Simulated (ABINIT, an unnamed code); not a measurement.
**A GW run on SnS2 (P6_3mc) in ABINIT, with inputs changed**

What do changed inputs do to GW on SnS2 (P6_3mc)?

Method: PBEsol and many-body steps on it, plane waves, in ABINIT 10.8.3.

## Step 1: The starting structure

The structure is hexagonal, space group P6_3mc (No. 186). The conventional cell has a = 3.676 Å, b = 3.676 Å, c = 12.339 Å, α = 90.00°, β = 90.00°, γ = 120.00°. Sn has 6 S at 2.58 Å nearest. Nearest to S lie 3 Sn at 2.58 Å. Nearest to S lie 3 Sn at 2.58 Å. Farther neighbours and most contacts between anions are not listed.

The cell and positions are those that the Materials Project relaxed with its own functionals (PBE, PBE+U or r2SCAN), kept fixed. This is not the form that SnS2 usually takes at ambient conditions.

## Step 2: Screening, 3×3×1 mesh, 304 bands, screening to 141.5 eV

This step: ABINIT 10.8.3; RPA screening on PBEsol, plane waves, norm-conserving pseudopotentials.

The RPA dielectric matrix is built and inverted for each q.

run.abi

```
acell 3*1.0 Angstrom
rprim 
  3.675846880480 -0.000000000020 0.000000000000
  -1.837923440222 3.183376778928 0.000000000000
  0.000000000000 0.000000000000 12.338948620000
ntypat 2
znucl 50 16
natom 6
typat 1 1 2 2 2 2
xred 
  0.333333333333 0.666666666667 0.625000000000
  0.666666666667 0.333333333333 0.125000000000
  0.666666666667 0.333333333333 0.743404120000
  0.333333333333 0.666666666667 0.243404120000
  0.000000000000 0.000000000000 0.006587810000
  0.000000000000 0.000000000000 0.506587810000
pp_dirpath "pseudos"
pseudos "Sn.upf, S.upf"
ecut 38
ngkpt 3 3 1
nshiftk 1
shiftk 0 0 0
kptopt 1
chksymbreak 0
istwfk *1
occopt 1
irdwfk 1
optdriver 3
nband 304
ecuteps 5.2
inclvkb 2
awtr 1
symchi 1
indata_prefix "in"
outdata_prefix "out"
tmpdata_prefix "tmp"
```

Launch:

```console
OMP_NUM_THREADS=1 mpirun -n 8 abinit run.abi > log
```

Output:

```text
.Version 10.8.3 of ABINIT. v10.8.2 released Aug 2026.

 Symmetries : space group P6_3 m c (#186); Bravais hP (primitive hexag.)
[... echo of the input left out ...]
== DATASET  1 ==================================================================
-   mpi_nproc: 8, omp_nthreads: 1 (-1 if OMP is not activated)

--- !DatasetInfo
iteration_state: {dtset: 1, }
dimensions: {natom: 6, nkpt: 3, mband: 304, nsppol: 1, nspinor: 1, nspden: 1, mpw: 11033, }
cutoff_energies: {ecut:  38.0, pawecutdg:  -1.0, }
electrons: {nelect:   6.80000000E+01, charge:   0.00000000E+00, occopt:   1.00000000E+00, tsmear:   1.00000000E-02, }

 SCREENING: Calculation of the susceptibility and dielectric matrices

 Based on a program developped by R.W. Godby, V. Olevano, G. Onida, and L. Reining.
 Incorporated in ABINIT by V. Olevano, G.-M. Rignanese, and M. Torrent.
.Using double precision arithmetic ; gwpc =  8

[... cell and pseudopotentials left out ...]
--------------------------------------------------------------------------------

 ==== K-mesh for the wavefunctions ====
 Number of points in the irreducible wedge :     3
[... list of points left out ...]
 Together with 12 symmetry operations and time-reversal symmetry
 yields     9 points in the full Brillouin Zone.

 ==== Q-mesh for the screening function ====
 Number of points in the irreducible wedge :     3
[... list of points left out ...]
 Together with 12 symmetry operations and time-reversal symmetry
 yields     9 points in the full Brillouin Zone.

 setmesh: FFT mesh size selected  =    24x   24x   90
          total number of points  =        51840

 vcoul_init : cutoff-mode = AUXILIARY_FUNCTION
 q-points for optical limit:   1
     1)      0.000010    0.000020    0.000030

- screening: taking advantage of time-reversal symmetry
- Maximum band index for partially occupied states nbvw = 34
- Remaining bands to be divided among processors   nbcw = 270
- Number of bands treated by each node ~33

 Number of electrons calculated from density =   68.0000; Expected =   68.0000
 average of density, n =  0.069789
 r_s =    1.5067
 omega_plasma =   25.4830 [eV]

 calculating chi0 at frequencies [eV] :
  1    0.000000E+00    0.000000E+00
  2    0.000000E+00    2.548296E+01

--------------------------------------------------------------------------------
  q-point number  1        q = ( 0.000000, 0.000000, 0.000000) [r.l.u.]
--------------------------------------------------------------------------------
[... chi0 elements left out ...]
 For q-point:  0.000010 0.000020 0.000030
  dielectric constant =  12.3486
  dielectric constant without local fields =  13.9419

  Average fulfillment of the sum rule on Im[epsilon] for q-point    1 :     73.71  [%]
[... wings left out ...]
  q-point number  2        q = ( 0.333333, 0.000000, 0.000000) [r.l.u.]
--------------------------------------------------------------------------------
[... chi0 elements left out ...]
  Average fulfillment of the sum rule on Im[epsilon] for q-point    2 :     72.39  [%]

 [... 1 further q-points ...]
```

Wall time 2.1 min (8 MPI ranks of Arm Neoverse N1, shared host); peak memory 2.8 GiB; 17 min of CPU time.

This step gave:

```yaml
eps_infinity_with_local_fields_on_this_mesh_along_the_program_s_q_direction: 12.35
the_same_without_local_fields: 13.94
plasma_frequency: 25.48 eV
plane_waves_in_the_screening_matrix: 575
```

Local fields lower ε∞ by 11 %. On a Γ-centred mesh this coarse the value itself is usually too large, while a short band sum pulls it down.

## Step 3: Base

The self-energy is evaluated for the states that the input lists, and the levels follow from it, in one-shot runs by the linearised quasiparticle equation.

This step: G0W0 on PBEsol, plane waves, norm-conserving pseudopotentials.

Edit run.abi of step 2 so:

```diff
@@ -27,8 +27,17 @@
 irdwfk 1
-optdriver 3
+optdriver 4
 nband 304
+gwcalctyp 0
+ecutsigx 38
+symsigma 1
+nkptgw 2
+kptgw 
+  0.0000000000 0.0000000000 0.0000000000
+  0.3333333333 0.0000000000 0.0000000000
+bdgw 
+  32 36
+  33 36
 ecuteps 5.2
-inclvkb 2
-awtr 1
-symchi 1
+irdscr 1
+ppmodel 1
 indata_prefix "in"
```

Output:

```text
.Version 10.8.3 of ABINIT. v10.8.2 released Aug 2026.

 Symmetries : space group P6_3 m c (#186); Bravais hP (primitive hexag.)
[... echo of the input left out ...]
== DATASET  1 ==================================================================
-   mpi_nproc: 8, omp_nthreads: 1 (-1 if OMP is not activated)

--- !DatasetInfo
iteration_state: {dtset: 1, }
dimensions: {natom: 6, nkpt: 3, mband: 304, nsppol: 1, nspinor: 1, nspden: 1, mpw: 11033, }
cutoff_energies: {ecut:  38.0, pawecutdg:  -1.0, }
electrons: {nelect:   6.80000000E+01, charge:   0.00000000E+00, occopt:   1.00000000E+00, tsmear:   1.00000000E-02, }

 SIGMA: Calculation of the GW corrections

 Based on a program developped by R.W. Godby, V. Olevano, G. Onida, and L. Reining.
 Incorporated in ABINIT by V. Olevano, G.-M. Rignanese, and M. Torrent.
.Using double precision arithmetic ; gwpc =  8

[... cell and pseudopotentials left out ...]
--------------------------------------------------------------------------------

 ==== K-mesh for the wavefunctions ====
 Number of points in the irreducible wedge :     3
[... list of points left out ...]
 Together with 12 symmetry operations and time-reversal symmetry
 yields     9 points in the full Brillouin Zone.

 ==== Q-mesh for screening function ====
 Number of points in the irreducible wedge :     3
[... list of points left out ...]
 Together with 12 symmetry operations and time-reversal symmetry
 yields     9 points in the full Brillouin Zone.

 vcoul_init : cutoff-mode = AUXILIARY_FUNCTION
 q-points for optical limit:   1
     1)      0.000010    0.000020    0.000030
 setmesh: FFT mesh size selected  =    45x   45x  144
          total number of points  =       291600

 Number of electrons calculated from density =   68.0000; Expected =   68.0000
 average of density, n =  0.069789
 r_s =    1.5067
 omega_plasma =   25.4830 [eV]

 === KS Band Gaps ===
  >>>> For spin  1
   Minimum direct gap =   1.9581 [eV], located at k-point      :   0.0000  0.0000  0.0000
   Fundamental gap    =   1.9007 [eV], Top of valence bands at :   0.0000  0.0000  0.0000
                                       Bottom of conduction at :   0.3333  0.0000  0.0000
 SIGMA fundamental parameters:
 PLASMON POLE MODEL  1
 number of plane-waves for SigmaX                11033
 number of plane-waves for SigmaC and W            575
 number of plane-waves for wavefunctions         11033
 number of bands                                   304
 number of independent spin polarizations            1
 number of spinorial components                      1
 number of k-points in IBZ                           3
 number of q-points in IBZ                           3
 number of symmetry operations                      12
 number of k-points in BZ                            9
 number of q-points in BZ                            9
 number of frequencies for dSigma/dE                 9
 frequency step for dSigma/dE [eV]                0.25
 number of omega for Sigma on real axis              0
 max omega for Sigma on real axis  [eV]           0.00
 zcut for avoiding poles [eV]                     0.10

 EPSILON^-1 parameters (SCR file):
 dimension of the eps^-1 matrix on file            575
 dimension of the eps^-1 matrix used               575
 number of plane-waves for wavefunctions         11033
 number of bands                                   304
 number of q-points in IBZ                           3
 number of frequencies                               2
 number of real frequencies                          1
 number of imag frequencies                          1

 matrix elements of self-energy operator (all in [eV])

 Perturbative Calculation

--- !SelfEnergy_ee
iteration_state: {dtset: 1, }
kpoint     : [   0.000,    0.000,    0.000, ]
spin       : 1
KS_gap     :    1.958
QP_gap     :    3.035
Delta_QP_KS:    1.077
data: !SigmaeeData |
     Band     E0 <VxcDFT>   SigX SigC(E0)      Z dSigC/dE  Sig(E)    E-E0       E
       32   3.733 -13.600 -16.567   2.137   0.764  -0.309 -14.234  -0.634   3.099
       33   3.733 -13.600 -16.567   2.137   0.764  -0.309 -14.234  -0.634   3.099
       34   3.833 -13.191 -16.329   2.228   0.763  -0.310 -13.886  -0.695   3.138
       35   5.791 -12.841  -8.712  -3.647   0.792  -0.262 -12.458   0.382   6.173
       36   6.769 -13.733  -9.378  -3.767   0.785  -0.275 -13.272   0.461   7.230

--- !SelfEnergy_ee
iteration_state: {dtset: 1, }
kpoint     : [   0.333,    0.000,    0.000, ]
spin       : 1
KS_gap     :    1.982
QP_gap     :    3.021
Delta_QP_KS:    1.040
data: !SigmaeeData |
     Band     E0 <VxcDFT>   SigX SigC(E0)      Z dSigC/dE  Sig(E)    E-E0       E
       33   3.705 -13.124 -16.233   2.204   0.764  -0.308 -13.816  -0.691   3.014
       34   3.752 -13.474 -16.427   2.110   0.764  -0.309 -14.118  -0.645   3.107
       35   5.733 -12.635  -8.694  -3.440   0.790  -0.266 -12.239   0.395   6.129
       36   5.996 -12.763  -8.698  -3.540   0.789  -0.267 -12.349   0.414   6.410

== END DATASET(S) ==============================================================
================================================================================

 -outvars: echo values of variables after computation  --------
           etotal      0.0000000000E+00
            nband         304
             nkpt           3
          spgroup         186
 [... the other variables as echoed above ...]

 Calculation completed.
```

Elapsed: 52 s, on 8 MPI ranks; peak memory 2.5 GiB.

This step gave:

- G0W0 gap on the points computed: 2.991 eV
- starting gap on the mesh: 1.901 eV
- k of the valence top: 0, 0, 0
- k of the conduction bottom: 0.3333, 0, 0
- Z at the valence top: 0.763
- Z at the conduction bottom: 0.79
- least direct G0W0 gap on the computed points: 3.022 eV

The gap on the mesh goes from 1.90 eV to 2.99 eV, a correction of +1.09 eV.

## Step 4: Smaller part of the screening matrix

Edit run.abi of step 3 so:

```diff
@@ -39,3 +39,3 @@
   33 36
-ecuteps 5.2
+ecuteps 1.3
 irdscr 1
```

Output:

```text
.Version 10.8.3 of ABINIT. v10.8.2 released Aug 2026.

 Symmetries : space group P6_3 m c (#186); Bravais hP (primitive hexag.)
[... echo of the input left out ...]
== DATASET  1 ==================================================================
-   mpi_nproc: 8, omp_nthreads: 1 (-1 if OMP is not activated)

--- !DatasetInfo
iteration_state: {dtset: 1, }
dimensions: {natom: 6, nkpt: 3, mband: 304, nsppol: 1, nspinor: 1, nspden: 1, mpw: 11033, }
cutoff_energies: {ecut:  38.0, pawecutdg:  -1.0, }
electrons: {nelect:   6.80000000E+01, charge:   0.00000000E+00, occopt:   1.00000000E+00, tsmear:   1.00000000E-02, }

 SIGMA: Calculation of the GW corrections

 Based on a program developped by R.W. Godby, V. Olevano, G. Onida, and L. Reining.
 Incorporated in ABINIT by V. Olevano, G.-M. Rignanese, and M. Torrent.
.Using double precision arithmetic ; gwpc =  8

[... cell and pseudopotentials left out ...]
--------------------------------------------------------------------------------

 ==== K-mesh for the wavefunctions ====
 Number of points in the irreducible wedge :     3
[... list of points left out ...]
 Together with 12 symmetry operations and time-reversal symmetry
 yields     9 points in the full Brillouin Zone.

 ==== Q-mesh for screening function ====
 Number of points in the irreducible wedge :     3
[... list of points left out ...]
 Together with 12 symmetry operations and time-reversal symmetry
 yields     9 points in the full Brillouin Zone.

 vcoul_init : cutoff-mode = AUXILIARY_FUNCTION
 q-points for optical limit:   1
     1)      0.000010    0.000020    0.000030
 setmesh: FFT mesh size selected  =    45x   45x  144
          total number of points  =       291600

 Number of electrons calculated from density =   68.0000; Expected =   68.0000
[...]
number of omega for Sigma on real axis              0
 max omega for Sigma on real axis  [eV]           0.00
 zcut for avoiding poles [eV]                     0.10

 EPSILON^-1 parameters (SCR file):
 dimension of the eps^-1 matrix on file            575
 dimension of the eps^-1 matrix used                65
 number of plane-waves for wavefunctions         11033
 number of bands                                   304
 number of q-points in IBZ                           3
 number of frequencies                               2
 number of real frequencies                          1
 number of imag frequencies                          1

 matrix elements of self-energy operator (all in [eV])

 Perturbative Calculation

--- !SelfEnergy_ee
iteration_state: {dtset: 1, }
kpoint     : [   0.000,    0.000,    0.000, ]
spin       : 1
KS_gap     :    1.958
QP_gap     :    2.870
Delta_QP_KS:    0.912
data: !SigmaeeData |
     Band     E0 <VxcDFT>   SigX SigC(E0)      Z dSigC/dE  Sig(E)    E-E0       E
       32   3.733 -13.600 -16.567   2.632   0.785  -0.273 -13.863  -0.263   3.470
       33   3.733 -13.600 -16.567   2.632   0.785  -0.273 -13.863  -0.263   3.470
       34   3.833 -13.191 -16.329   2.792   0.784  -0.276 -13.463  -0.271   3.561
[...]
--- !SelfEnergy_ee
iteration_state: {dtset: 1, }
kpoint     : [   0.333,    0.000,    0.000, ]
spin       : 1
KS_gap     :    1.982
QP_gap     :    2.924
Delta_QP_KS:    0.943
data: !SigmaeeData |
     Band     E0 <VxcDFT>   SigX SigC(E0)      Z dSigC/dE  Sig(E)    E-E0       E
[...]
35   5.733 -12.635  -8.694  -3.107   0.805  -0.243 -11.963   0.671   6.405
       36   5.996 -12.763  -8.698  -3.188   0.804  -0.243 -12.058   0.706   6.701

== END DATASET(S) ==============================================================
================================================================================

 -outvars: echo values of variables after computation  --------
           etotal      0.0000000000E+00
            nband         304
             nkpt           3
          spgroup         186
 [... the other variables as echoed above ...]

 Calculation completed.
```

Wall time 12 s (8 MPI ranks); peak memory 2.1 GiB; 94 s of CPU time.

Numbers from this step:

```yaml
g0w0_gap_on_the_points_computed: 2.844 eV
starting_gap_on_the_mesh: 1.901 eV
k_of_the_valence_top: 0, 0, 0
k_of_the_conduction_bottom: 0.3333, 0, 0
z_at_the_valence_top: 0.784
z_at_the_conduction_bottom: 0.805
least_direct_g0w0_gap_on_the_computed_points: 2.87 eV
```

## Step 5: Side by side

Times are wall times on 8 MPI ranks of Arm Neoverse N1, shared host, good to a factor of about two. A run's time includes the screening step that it read.

| run | mesh | bands | screening cutoff (eV) | DFT gap (eV) | gap on the mesh (eV) | direct (eV) | ε∞ used | time |
| --- | --- | --- | --- | --- | --- | --- | --- | --- |
| base | 3×3×1 | 304 | 141.5 | 1.901 | 2.991 | 3.022 | 12.35 | 3 min |
| smaller part of the screening matrix | 3×3×1 | 304 | 35.4 | 1.901 | 2.844 | 2.870 | 12.35 | 2.3 min |

## Step 6: What came out

```
base                                 : 2.991 eV
smaller part of the screening matrix : 2.844 eV
known limits                         : not at the basis limit; no spin-orbit coupling; coarse k mesh
```

Smaller part of the screening matrix: −0.147 eV against base (keys changed: ecuteps). Bands and cutoff are finite, so the gap is not at the basis limit. The miss can reach some tenths of an eV and take either sign; the mesh is an error of its own. In the G0W0 runs levels were corrected at 2 k points alone, so a gap called «on the mesh» is the least over those, and an edge elsewhere would be missed. A denser mesh or path gives a starting gap of 1.32 eV: the GW mesh misses a band edge, so its gaps are not the fundamental one. The 3×3×1 mesh is coarse for this cell, which bears on the long-range parts of exchange and screening. The many-body steps are scalar-relativistic: spin-orbit coupling is not in them.

[Paths, hosts, dates, memory and timing lines, banners, echoed tables and standing remarks are left out of the program output.]

[Logs are printed without paths, hosts, clocks, repeated set-up lines and the standing remarks that a program may print on its own settings, such as how far it seeks lower states.]

[Runs of the session that timed out or met a known fault of the program may be left out.]

[Hosts, paths, dates, database ids (printed as entryN), source tags and the programs' standing remarks are cut or masked in the printed files.]

[G0W0 gaps are taken among the corrected bands and points alone; a level outside them can change the order at an edge.]

[Where the unnamed code stands beside ABINIT at settings called matched, ABINIT's density can come from a denser mesh and the files from another edition; pairs whose starting gaps differed by over 0.03 eV were left out, so agreement reads better than it is.]
